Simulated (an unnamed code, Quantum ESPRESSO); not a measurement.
# Bilayer T-MoS2: surface electronic structure, part 3 of 5

Wanted: the bands by layer, the work function or ionisation potential, and valence spectra of bilayer T-MoS2.

The unnamed code and Quantum ESPRESSO 7.5; DFT, LDA, plane-wave PAW, default files, scalar-relativistic (the session's first sound run).

So far, work function, upper face (eV): step 3 (relaxation) 5.33.

## (4) Layer-resolved bands, DOS and potential (continued)

Regions along c: top from 14.1 to 20.5 Å, middle from 10.1 to 14.1 Å.

States with weight above 0.08 nearest the zero at K of the zone, within the window kept, -7.6 to 3.3 eV (levels that the program groups as degenerate share a row):

| E (eV) | weight, total | weight, top | weight, middle |
| --- | --- | --- | --- |
| -5.71 | 1.00 | 0.16 | 0.68 |
| -4.64 | 2.00 | 0.67 | 0.66 |
| -3.92 | 1.00 | 0.49 | 0.01 |
| -3.92 | 1.00 | 0.49 | 0.01 |
| -3.34 | 2.00 | 0.43 | 1.14 |
| -0.08 | 1.00 | 0.34 | 0.32 |
| 0.44 | 2.00 | 0.86 | 0.27 |
| 0.80 | 1.00 | 0.38 | 0.24 |
| 1.38 | 2.00 | 0.88 | 0.24 |
| 3.15 | 1.00 | 0.39 | 0.21 |

States with weight above 0.08 nearest the zero at Γ of the zone, within the window kept, -7.6 to 3.3 eV (levels that the program groups as degenerate share a row):

| E (eV) | weight, total | weight, top | weight, middle |
| --- | --- | --- | --- |
| -4.07 | 1.00 | 0.31 | 0.38 |
| -3.65 | 2.00 | 0.81 | 0.39 |
| -3.62 | 2.00 | 0.82 | 0.36 |
| -2.45 | 1.00 | 0.40 | 0.19 |
| -1.57 | 1.00 | 0.41 | 0.17 |
| -0.76 | 2.00 | 0.87 | 0.27 |
| -0.73 | 2.00 | 0.89 | 0.22 |
| -0.18 | 1.00 | 0.22 | 0.55 |
| 0.15 | 2.00 | 0.52 | 0.97 |
| 0.35 | 2.00 | 0.53 | 0.94 |

States with weight above 0.08 nearest the zero at M of the zone, within the window kept, -7.6 to 3.3 eV (levels that the program groups as degenerate share a row):

| E (eV) | weight, total | weight, top | weight, middle |
| --- | --- | --- | --- |
| -2.85 | 1.00 | 0.35 | 0.29 |
| -2.82 | 1.00 | 0.21 | 0.57 |
| -2.51 | 1.00 | 0.47 | 0.07 |
| -2.24 | 1.00 | 0.34 | 0.31 |
| -1.53 | 1.00 | 0.27 | 0.46 |
| -1.13 | 1.00 | 0.27 | 0.46 |
| 1.72 | 1.00 | 0.49 | 0.02 |
| 1.72 | 1.00 | 0.49 | 0.02 |
| 2.00 | 1.00 | 0.40 | 0.21 |
| 2.29 | 1.00 | 0.42 | 0.16 |

The largest force component on a free atom is 0.126 eV/Å. The relaxation held a dispersion term that this run leaves out, so the two needn't agree; the term doesn't enter the levels. At the Fermi level the DOS is 1.90 states/eV a cell, and on the broadened curves Mo 4d holds 59 % of the total there.

## (5) Quantum ESPRESSO: self-consistent run

This step: DFT, LDA, plane waves, ultrasoft GBRV pseudopotentials, scalar-relativistic (Quantum ESPRESSO 7.5).

The main run's cell is run in Quantum ESPRESSO, with other potentials, to see which digits hang on the program.

scf.in

```
&control
  calculation = 'scf'
  prefix = 'pes'
  outdir = './tmp'
  pseudo_dir = './pp'
  tprnfor = .true.
/
&system
  ibrav = 0
  nat = 6
  ntyp = 2
  ecutwfc = 40.0
  ecutrho = 200.0
  occupations = 'smearing'
  nbnd = 34
  smearing = 'fd'
  degauss = 0.00147
/
&electrons
  conv_thr = 6e-09
  mixing_beta = 0.3
  electron_maxstep = 120
  mixing_mode = 'local-TF'
/
ATOMIC_SPECIES
S 32.0600 s_lda_v1.4.uspp.F.UPF
Mo 95.9500 mo_lda_v1.uspp.F.UPF
CELL_PARAMETERS angstrom
 3.051111944 -0.000000000 -0.000000000
 -1.525555972 2.642340454 0.000000000
 -0.000000000 0.000000000 24.172495000
ATOMIC_POSITIONS crystal
S -0.000000000 -0.000000000 0.683963610
Mo 0.333333333 0.666666667 0.617571702
S 0.666666667 0.333333333 0.550661656
S 0.333333333 0.666666667 0.449338344
Mo 0.666666667 0.333333333 0.382428298
S 0.000000000 0.000000000 0.316036390
K_POINTS automatic
12 12 1 0 0 0
```

The run is started by

```console
> OMP_NUM_THREADS=1 mpirun -n 8 pw.x -nk 8 -in scf.in > scf.out
```

Numbers of over 12 decimals in the logs are rounded to 6 here.

What it wrote:

```text
Program PWSCF v.7.5 starts

     This program is part of the open-source Quantum ESPRESSO suite
     for quantum simulation of materials; please cite
         "P. Giannozzi et al., J. Phys.:Condens. Matter 21 395502 (2009);
         "P. Giannozzi et al., J. Phys.:Condens. Matter 29 465901 (2017);
         "P. Giannozzi et al., J. Chem. Phys. 152 154105 (2020);
          URL
     in publications or presentations arising from this work. More details at

     Parallel version (MPI & OpenMP), running on       8 processor cores
     Number of MPI processes:                 8
     Threads/MPI process:                     1

     MPI processes distributed on     1 nodes
     3971 MiB available memory on the printing compute node when the environment starts

     Current dimensions of program PWSCF are:
     Max number of different atomic species (ntypx) = 10
     Max number of k-points (npk) =  40000
     Max angular momentum in pseudopotentials (lmaxx) =  4
     Message from routine setup:
     using ibrav=0 with symmetry is DISCOURAGED, use correct ibrav instead

     K-points division:     npool     =       8
     Subspace diagonalization in iterative solution of the eigenvalue problem:
     a serial algorithm will be used

     G-vector sticks info
     --------------------
     sticks:   dense  smooth     PW     G-vecs:    dense   smooth      PW
     Sum         451     367    121                62587    44985    7867

     Using Slab Decomposition

     bravais-lattice index     =            0
     lattice parameter (alat)  =       5.7658  a.u.
     unit-cell volume          =    1315.1188 (a.u.)^3
     number of atoms/cell      =            6
     number of atomic types    =            2
     number of electrons       =        52.00
     number of Kohn-Sham states=           34
     kinetic-energy cutoff     =      40.0000  Ry
     charge density cutoff     =     200.0000  Ry
     scf convergence threshold =      6.0E-09
     mixing beta               =       0.3000
     number of iterations used =            8  local-TF  mixing
     Exchange-correlation= SLA  PZ   NOGX NOGC
                           (   1   1   0   0   0   0   0)

     celldm(1)=   5.765766  celldm(2)=   0.000000  celldm(3)=   0.000000
     celldm(4)=   0.000000  celldm(5)=   0.000000  celldm(6)=   0.000000

     crystal axes: (cart. coord. in units of alat)
               a(1) = (   1.000000  -0.000000  -0.000000 )
               a(2) = (  -0.500000   0.866025   0.000000 )
               a(3) = (  -0.000000   0.000000   7.922520 )

     reciprocal axes: (cart. coord. in units 2 pi/alat)
               b(1) = (  1.000000  0.577350  0.000000 )
               b(2) = (  0.000000  1.154701  0.000000 )
               b(3) = (  0.000000  0.000000  0.126222 )

     PseudoPot. # 1 for S  read from file:
     ./pp/s_lda_v1.4.uspp.F.UPF
     Pseudo is Ultrasoft + core correction, Zval =  6.0
     Generated by new atomic code, or converted to UPF format
     Using radial grid of  907 points,  6 beta functions with:
                l(1) =   0
                l(2) =   0
                l(3) =   1
                l(4) =   1
                l(5) =   2
                l(6) =   2
     Q(r) pseudized with  8 coefficients,  rinner =    1.300   1.300   1.300
                                                       1.300   1.300

     PseudoPot. # 2 for Mo read from file:
     ./pp/mo_lda_v1.uspp.F.UPF
     Pseudo is Ultrasoft + core correction, Zval = 14.0
     Generated by new atomic code, or converted to UPF format
     Using radial grid of  889 points,  6 beta functions with:
                l(1) =   0
                l(2) =   0
                l(3) =   1
                l(4) =   1
                l(5) =   2
                l(6) =   2
     Q(r) pseudized with  6 coefficients,  rinner =    1.000   1.000   1.000
                                                       1.000   1.000

     atomic species   valence    mass     pseudopotential
     S                 6.00    32.06000     S ( 1.00)
     Mo               14.00    95.95000     Mo( 1.00)

     12 Sym. Ops., with inversion, found

   Cartesian axes

     site n.     atom                  positions (alat units)
         1        S      tau(   1) = (   0.0000000   0.0000000   5.4187153  )
         2        Mo     tau(   2) = (  -0.0000000   0.5773503   4.8927241  )
         3        S      tau(   3) = (   0.5000000   0.2886751   4.3626279  )
         4        S      tau(   4) = (  -0.0000000   0.5773503   3.5598920  )
         5        Mo     tau(   5) = (   0.5000000   0.2886751   3.0297958  )
         6        S      tau(   6) = (   0.0000000   0.0000000   2.5038046  )

     number of k points=    19  Fermi-Dirac smearing, width (Ry)=  0.0015
                       cart. coord. in units 2pi/alat
        k(    1) = (   0.0000000   0.0000000   0.0000000), wk =   0.0138889
        k(    2) = (   0.0000000   0.0962250   0.0000000), wk =   0.0833333
        k(    3) = (   0.0000000   0.1924501   0.0000000), wk =   0.0833333
        k(    4) = (   0.0000000   0.2886751   0.0000000), wk =   0.0833333
        k(    5) = (   0.0000000   0.3849002   0.0000000), wk =   0.0833333
        k(    6) = (   0.0000000   0.4811252   0.0000000), wk =   0.0833333
        k(    7) = (   0.0000000  -0.5773503   0.0000000), wk =   0.0416667
        k(    8) = (   0.0833333   0.1443376   0.0000000), wk =   0.0833333
        k(    9) = (   0.0833333   0.2405626   0.0000000), wk =   0.1666667
        k(   10) = (   0.0833333   0.3367877   0.0000000), wk =   0.1666667
        k(   11) = (   0.0833333   0.4330127   0.0000000), wk =   0.1666667
        k(   12) = (   0.0833333   0.5292377   0.0000000), wk =   0.1666667
        k(   13) = (   0.1666667   0.2886751   0.0000000), wk =   0.0833333
        k(   14) = (   0.1666667   0.3849002   0.0000000), wk =   0.1666667
        k(   15) = (   0.1666667   0.4811252   0.0000000), wk =   0.1666667
        k(   16) = (   0.1666667   0.5773503   0.0000000), wk =   0.0833333
        k(   17) = (   0.2500000   0.4330127   0.0000000), wk =   0.0833333
        k(   18) = (   0.2500000   0.5292377   0.0000000), wk =   0.1666667
        k(   19) = (   0.3333333   0.5773503   0.0000000), wk =   0.0277778

     Dense  grid:    62587 G-vectors     FFT dimensions: (  25,  25, 216)

     Smooth grid:    44985 G-vectors     FFT dimensions: (  24,  24, 192)

     Initial potential from superposition of free atoms

     starting charge      51.9982, renormalised to      52.0000

[...]
total energy              =    -375.66184601 Ry
     estimated scf accuracy    <       0.00015965 Ry

     iteration # 11     ecut=    40.00 Ry     beta= 0.30
     Davidson diagonalization with overlap
     ethr =  3.07E-07,  avg # of iterations =  2.3

     negative rho (up, down):  2.785E-03 0.000E+00

     total energy              =    -375.66187372 Ry
     estimated scf accuracy    <       0.00010290 Ry

     iteration # 12     ecut=    40.00 Ry     beta= 0.30
     Davidson diagonalization with overlap
     ethr =  1.98E-07,  avg # of iterations =  2.0

     negative rho (up, down):  2.841E-03 0.000E+00

     total energy              =    -375.66188653 Ry
     estimated scf accuracy    <       0.00000223 Ry

     iteration # 13     ecut=    40.00 Ry     beta= 0.30
     Davidson diagonalization with overlap
     ethr =  4.29E-09,  avg # of iterations =  5.6

     negative rho (up, down):  2.824E-03 0.000E+00

     total energy              =    -375.66188878 Ry
     estimated scf accuracy    <       0.00000036 Ry

     iteration # 14     ecut=    40.00 Ry     beta= 0.30
     Davidson diagonalization with overlap
     ethr =  7.02E-10,  avg # of iterations =  2.1

     negative rho (up, down):  2.797E-03 0.000E+00

     total energy              =    -375.66188880 Ry
     estimated scf accuracy    <       0.00000012 Ry

     iteration # 15     ecut=    40.00 Ry     beta= 0.30
     Davidson diagonalization with overlap
     ethr =  2.22E-10,  avg # of iterations =  2.7

     negative rho (up, down):  2.797E-03 0.000E+00

     total energy              =    -375.66188881 Ry
     estimated scf accuracy    <       0.00000002 Ry

     iteration # 16     ecut=    40.00 Ry     beta= 0.30
     Davidson diagonalization with overlap
     ethr =  3.63E-11,  avg # of iterations =  3.6

     negative rho (up, down):  2.796E-03 0.000E+00

     total energy              =    -375.66188881 Ry
     estimated scf accuracy    <       0.00000002 Ry

     iteration # 17     ecut=    40.00 Ry     beta= 0.30
     Davidson diagonalization with overlap
     ethr =  3.08E-11,  avg # of iterations =  1.3

     negative rho (up, down):  2.794E-03 0.000E+00

     End of self-consistent calculation

          k = 0.0000 0.0000 0.0000 (  5605 PWs)   bands (ev):

   -57.8673 -57.8673 -32.0909 -32.0907 -31.8041 -31.8041 -31.8041 -31.8041
   -12.0219 -11.4955 -10.7598 -10.1511  -3.8042  -2.7521  -0.4818  -0.0534
    -0.0534  -0.0218  -0.0218   1.1433   2.0210   2.8379   2.8379   2.8647
     2.8647   3.4087   3.7374   3.7374   3.9385   3.9385   7.0068   7.0068
     7.1874   7.1874

          k = 0.0000 0.0962 0.0000 (  5586 PWs)   bands (ev):

   -57.8630 -57.8630 -32.0831 -32.0828 -31.8434 -31.8434 -31.8130 -31.8130
   -11.8985 -11.3700 -10.6957 -10.1090  -3.6565  -2.6021  -1.0246  -0.4479
     0.0170   0.0575   0.4027   1.3580   1.9790   2.1831   2.3676   2.4391
     2.5193   3.1081   3.9499   4.0668   4.1597   4.2676   6.6233   6.8195
     6.9079   7.1622

          k = 0.0000 0.1925 0.0000 (  5582 PWs)   bands (ev):

   -57.8510 -57.8510 -32.0617 -32.0614 -31.9496 -31.9496 -31.8371 -31.8370
   -11.5446 -11.0129 -10.5104  -9.9889  -3.2739  -2.2303  -1.6399  -1.0301
     0.1402   0.2079   0.3824   0.7612   1.1264   1.6632   1.9526   2.0660
     2.1579   2.6985   3.9507   4.4013   4.4163   4.6648   6.1793   6.4673
     6.8074   7.1475

          k = 0.0000 0.2887 0.0000 (  5622 PWs)   bands (ev):

   -57.8346 -57.8346 -32.0928 -32.0928 -32.0316 -32.0314 -31.8698 -31.8698
   -11.0166 -10.4926 -10.2185  -9.7993  -2.9578  -2.0538  -1.8650  -1.1130
    -1.0005  -0.6580   0.0882   0.1911   1.0059   1.3204   1.7939   1.8125
     1.9722   2.1494   4.0436   4.5678   4.5894   4.8483   6.2807   6.8350
     6.9276   7.2546

          k = 0.0000 0.3849 0.0000 (  5640 PWs)   bands (ev):

[...]
7.4046   7.6421

          k = 0.0000 0.4811 0.0000 (  5658 PWs)   bands (ev):

[...]
7.5008   8.1146

          k = 0.0000-0.5774 0.0000 (  5628 PWs)   bands (ev):

[...]
7.8714   8.2170

          k = 0.0833 0.1443 0.0000 (  5593 PWs)   bands (ev):

[...]
6.6529   6.9651

          k = 0.0833 0.2406 0.0000 (  5599 PWs)   bands (ev):

[...]
6.9282   7.0321

          k = 0.0833 0.3368 0.0000 (  5622 PWs)   bands (ev):

[...]
7.1963   7.6924

          k = 0.0833 0.4330 0.0000 (  5645 PWs)   bands (ev):

[...]
7.4541   8.2049

          k = 0.0833 0.5292 0.0000 (  5637 PWs)   bands (ev):

[...]
7.8110   8.3877

          k = 0.1667 0.2887 0.0000 (  5598 PWs)   bands (ev):

[...]
7.1485   7.7274

          k = 0.1667 0.3849 0.0000 (  5616 PWs)   bands (ev):

[...]
7.5169   8.2921

          k = 0.1667 0.4811 0.0000 (  5631 PWs)   bands (ev):

[...]
7.6945   8.4341

          k = 0.1667 0.5774 0.0000 (  5608 PWs)   bands (ev):

[...]
7.9279   8.2673

          k = 0.2500 0.4330 0.0000 (  5622 PWs)   bands (ev):

[...]
7.6346   8.4269

          k = 0.2500 0.5292 0.0000 (  5607 PWs)   bands (ev):

   -57.7956 -57.7956 -32.2678 -32.2678 -32.1052 -32.1051 -31.9617 -31.9617
    -9.4424  -9.2978  -9.0660  -8.9719  -3.1174  -2.9405  -2.4625  -2.2036
    -1.7137  -1.5553  -1.1610  -0.8001  -0.5034  -0.1000   0.0990   0.6350
     3.1651   3.5884   4.2313   4.4139   5.3135   5.4131   6.2114   6.6726
     7.5637   8.0313

          k = 0.3333 0.5774 0.0000 (  5568 PWs)   bands (ev):

   -57.7934 -57.7934 -32.1988 -32.1988 -32.1980 -32.1980 -31.9578 -31.9578
    -9.1653  -9.1653  -9.0687  -9.0683  -2.7445  -2.4665  -2.4665  -2.3180
    -2.3180  -2.1210  -1.0480  -1.0480  -0.3277  -0.3274   0.2478   0.2478
     3.5114   4.0322   4.0322   4.3927   4.9721   4.9721   6.7504   7.0349
     7.0349   7.6315

     the Fermi energy is     3.5936 ev

!    total energy              =    -375.66188881 Ry
     estimated scf accuracy    <          4.1E-09 Ry
     smearing contrib. (-TS)   =      -0.00034832 Ry
     internal energy E=F+TS    =    -375.66154049 Ry

     The total energy is F=E-TS. E is the sum of the following terms:
     one-electron contribution =   -2910.68094673 Ry
     hartree contribution      =    1463.40678448 Ry
     xc contribution           =     -72.47430841 Ry
     ewald contribution        =    1144.08693016 Ry

     convergence has been achieved in  17 iterations

     negative rho (up, down):  2.794E-03 0.000E+00

     Forces acting on atoms (cartesian axes, Ry/au):

     atom    1 type  1   force =     0.00000000    0.00000000    0.00495240
     atom    2 type  2   force =     0.00000000    0.00000000    0.00458723
     atom    3 type  1   force =     0.00000000    0.00000000    0.00063118
     atom    4 type  1   force =     0.00000000    0.00000000   -0.00063118
     atom    5 type  2   force =     0.00000000    0.00000000   -0.00458723
     atom    6 type  1   force =     0.00000000    0.00000000   -0.00495240

     Total force =     0.009588     Total SCF correction =     0.000365

     XML data file, charge density, pseudopotentials, collected wavefunctions

     Called by init_run:

     Called by electrons:

     Called by c_bands:

     Called by *egterg:

     Called by h_psi:

     General routines

     Parallel routines

=------------------------------------------------------------------------------=
   JOB DONE.
=------------------------------------------------------------------------------=
```

Numbers from this step:

| Quantity | Value |
| --- | --- |
| free energy | -5111.1404 eV |
| Fermi energy | 3.594 eV |

## (6) Quantum ESPRESSO: planar potential

pp.x writes the bare plus Hartree potential and average.x takes its planar mean, whose flat part in the vacuum is the vacuum level.

pp.in

```
&inputpp
  prefix = 'pes'
  outdir = './tmp'
  filplot = 'v.dat'
  plot_num = 11
/
```

average.in

```
1
v.dat
1.0
400
3
3.779
```

The run is started by

```console
> OMP_NUM_THREADS=1 pp.x -in pp.in > pp.out
> OMP_NUM_THREADS=1 average.x < average.in > average.out
```

What it wrote:

```text
[banner, memory and clock lines left out]
Program POST-PROC v.7.5 starts

          URL

     ./tmp/pes.save/

     IMPORTANT: XC functional enforced from input :
     Exchange-correlation= PZ
                           (   1   1   0   0   0   0   0)
     Any further DFT definition will be discarded
     Please, verify this is what you really want

     G-vector sticks info

     negative rho (up, down):  2.794E-03 0.000E+00

     Calling punch_plot, plot_num =  11
     Writing data to file  v.dat
     Message from routine chdens:
     namelist plot not found or invalid, exiting
```

This step gave:

| Quantity | Value |
| --- | --- |
| work function, upper face | 5.330 eV |
| work function, lower face | 5.330 eV |

The planar mean, electrostatic potential oscillates, so the rows of the table below give means over windows of 1.87 Å about each position, cut where the curve ends. Its maxima inside the range that stand out by 2 % of the span (Å: eV): 8.3: -6.30, 10.2: -6.15, 12.1: 3.02, 14.0: -6.15, 15.8: -6.30. Its minima: 7.7: -15.8, 9.2: -30.3, 10.8: -15.7, 13.4: -15.7, 14.9: -30.3, 16.5: -15.8.

From the Fermi level. The planar mean, electrostatic potential by z; means over each step:

z (Å), planar mean, electrostatic potential (eV) and a bar from the least value:
```
     0.94        5.3 ##############################
     2.81        5.3 ##############################
     4.68        5.3 ##############################
     6.54        0.5 #######################
     8.42      -15.8 
    10.29      -13.7 ###
    12.16       -1.7 ####################
    14.03      -15.1 #
    15.90      -14.6 ##
    17.77        1.9 #########################
    19.64        5.3 ##############################
    21.50        5.3 ##############################
    23.38        5.3 ##############################
```

(Continued in part 4 of 5.)

[Logs are printed without paths, hosts, clocks, repeated set-up lines and the standing remarks that a program may print on its own settings, such as how far it seeks lower states.]

[Hosts, paths, dates, database ids (printed as entryN), source tags and the programs' standing remarks are cut or masked in the printed files.]

[Maps of the electrostatic potential energy from the unnamed code leave out the sawtooth potential of an applied field or a dipole correction, so their vacuum need not be flat; work functions include it.]
